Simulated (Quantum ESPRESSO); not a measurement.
Entries from a set of simulations; values are calculated unless marked as measured.

## E(M) of MnPd

It takes space group P4/mmm (No. 123, tetragonal). Conventional cell: a = 2.877 Å, b = 2.877 Å, c = 3.585 Å, α = 90.00°, β = 90.00°, γ = 90.00°. Nearest to Mn lie 8 Pd at 2.71 Å and 4 Mn at 2.88 Å. Nearest to Pd lie 8 Mn at 2.71 Å and 4 Pd at 2.88 Å. Farther neighbours are not listed.

```
method                                              : PBE; plane waves with GBRV 1.5 PBE potentials, no spin-orbit coupling (and 1 further level or step)
program                                             : Quantum ESPRESSO 7.5
settings of one run                                 : GBRV 1.5 PBE, potential files Mn: mn_pbe_v1.5.uspp.F.UPF, Pd: pd_pbe_v1.4.uspp.F.UPF, cutoff 544.23 eV, 10×10×10 k-mesh, 24 bands, fermi-dirac occupations, smearing width 0.136 eV, collinear spin, SCF threshold 4.00e-9, starting moments 3.5 0 μB
cost                                                : 12 runs, 17 min in all on 2 MPI ranks of Arm Neoverse N1, shared host (the runs of this entry)
notes                                               : The run is spin-polarised, with a total moment of 4.34 μB a cell (absolute 4.43). The cell holds one seeded atom, so opposed orders, which may lie lower, cannot form in it.
moment of the free run                              : 4.34 μB a cell
energy at zero total moment                         : 1231 meV a cell over the lowest
ΔE/ΔM² from the lowest point to 4.68 and to 4.10 μB : 551 and 487 meV/μB²
```

At zero total moment the site moments vanish, so the 1231 meV a cell is the energy of forming them. The points show one minimum alone.

[Logs and program files are shortened in this print: banners, set-up blocks, solver, clock and traceback lines can be left out without a mark of their own.]

[Logs are printed without paths, hosts, clocks, repeated set-up lines and the standing remarks that a program may print on its own settings, such as how far it seeks lower states.]

[Hosts, paths, dates, database ids (printed as entryN), source tags and the programs' standing remarks are cut or masked in the printed files.]

[Where a cell is said to come from a database of computed structures, the database is the Materials Project.]
